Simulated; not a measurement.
# Calculated records

```json
{"subject": "Ag3SI (Pm-3m): relaxing the cell for a phonon run", "lattice_ang": [[4.8694, 0.0, 0.0], [0.0, 4.8694, 0.0], [0.0, 0.0, 4.8694]], "atoms": [["Ag", 0.5, 0.5, 0.0], ["Ag", 0.0, 0.5, 0.5], ["Ag", 0.5, 0.0, 0.5], ["S", 0.5, 0.5, 0.5], ["I", 0.0, 0.0, 0.0]], "method": "DFT PBEsol, scalar-relativistic, plane waves, PAW; PAW set soft_1", "program": "unnamed code", "settings_of_one_run": "cutoff 420 eV, 8×8×8 k-mesh, fixed occupations, PAW set soft 1", "cost": "4 runs, 17 s in all on 4 threads of Arm Neoverse V2, shared host (the runs of this entry)", "notes": "Spin-orbit coupling is left out, which can matter for the heavy elements here. The PAW files were made for PBE and serve the other functionals too.", "results": {"space_group_after_relaxation_within_0p01_a": "Pm-3m", "lattice_constant_a": "4.869 Å", "lattice_constant_b": "4.869 Å", "lattice_constant_c": "4.869 Å", "volume_per_atom": "23.1 Å³", "gap_on_the_k_mesh": "0.712 eV"}}
```

[Logs are printed without paths, hosts, clocks, repeated set-up lines and the standing remarks that a program may print on its own settings, such as how far it seeks lower states.]

[Hosts, paths, dates, database ids (printed as entryN), source tags and the programs' standing remarks are cut or masked in the printed files.]
